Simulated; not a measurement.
# CaO (Lime, Fm-3m): ε0 along the axis against strain, fitted and tested on a withheld row

System: CaO (Lime, Fm-3m), 1 O and 1 Ca in the cell. From the study “CaO (Lime, Fm-3m) under uniaxial strain along [001]”.

Method: DFT LDA, scalar-relativistic, plane waves, PAW; PAW set soft_1. Settings shared by all rows: cutoff 420 eV, 8×8×8 k-mesh. The PAW files were made for PBE; the program adapts parts of them to the functional of the run, but their partial waves stay those of PBE, an approximation that was not tested in this session. Only the zone centre was solved, so an instability at another wavevector cannot show here.

Stress is positive in compression; energies are extrapolated to zero smearing, and E0 is that at rest; the edges not held and the atoms are relaxed in each cell.

Results; the value marked ? is withheld:

| strain (%) | ε0 along the axis |
| --- | --- |
| -4 | ? |
| -3 | 11.16 |
| -2 | 12.14 |
| -1 | 13.35 |
| 0 | 14.90 |
| 1 | 16.91 |
| 2 | 19.64 |
| 3 | 23.48 |
| 4 | 29.28 |

**Question.** Fit the rows given and predict the ε0 along the axis at strain = -4 %.

**Law.** No simple law fixes how ε0 follows the strain; it is smooth while the state stays the same, so a cubic is fitted. In symbols, ε0 = c0 + c1 x + c2 x² + c3 x³, x in %.

**Fit.** Least squares on 8 rows gives c0 = 14.8129, c1 = 1.6414, c2 = 0.28513 and c3 = 0.050707.

| strain (%) | computed | fit | computed − fit |
| --- | --- | --- | --- |
| -3 | 11.16 | 11.086 | 0.074 |
| -2 | 12.14 | 12.265 | -0.125 |
| -1 | 13.35 | 13.406 | -0.056 |
| 0 | 14.90 | 14.813 | 0.087 |
| 1 | 16.91 | 16.790 | 0.120 |
| 2 | 19.64 | 19.642 | -0.002 |
| 3 | 23.48 | 23.672 | -0.192 |
| 4 | 29.28 | 29.186 | 0.094 |

At zero strain ε0 changes by 11.1 % for each percent of strain.

**Prediction.** At strain = -4 % the law predicts 9.564. The computed value is 10.37, 0.806 above the prediction (8.4 % of it). The row lies beyond the fitted rows, so this is an extrapolation. The miss is 7.5 times the rms residual of the fit, 0.107.

So the prediction fails: the law follows the fitted rows but not this one.

Measured cost of this study's runs, whether or not they are used above (LDA, CaO, 2 atoms, k-mesh 8×8×8, cutoff 420 eV), all on 4 threads of Intel Xeon at 2.50GHz (Skylake/Cascade Lake), shared host:

| run | runs | wall time |
| --- | --- | --- |
| cell relaxation | 10 | 3.1 to 13 s each |
| DFPT phonons | 9 | 21 to 57 s each |

[Hosts, paths, dates, database ids (printed as entryN), source tags and the programs' standing remarks are cut or masked in the printed files.]
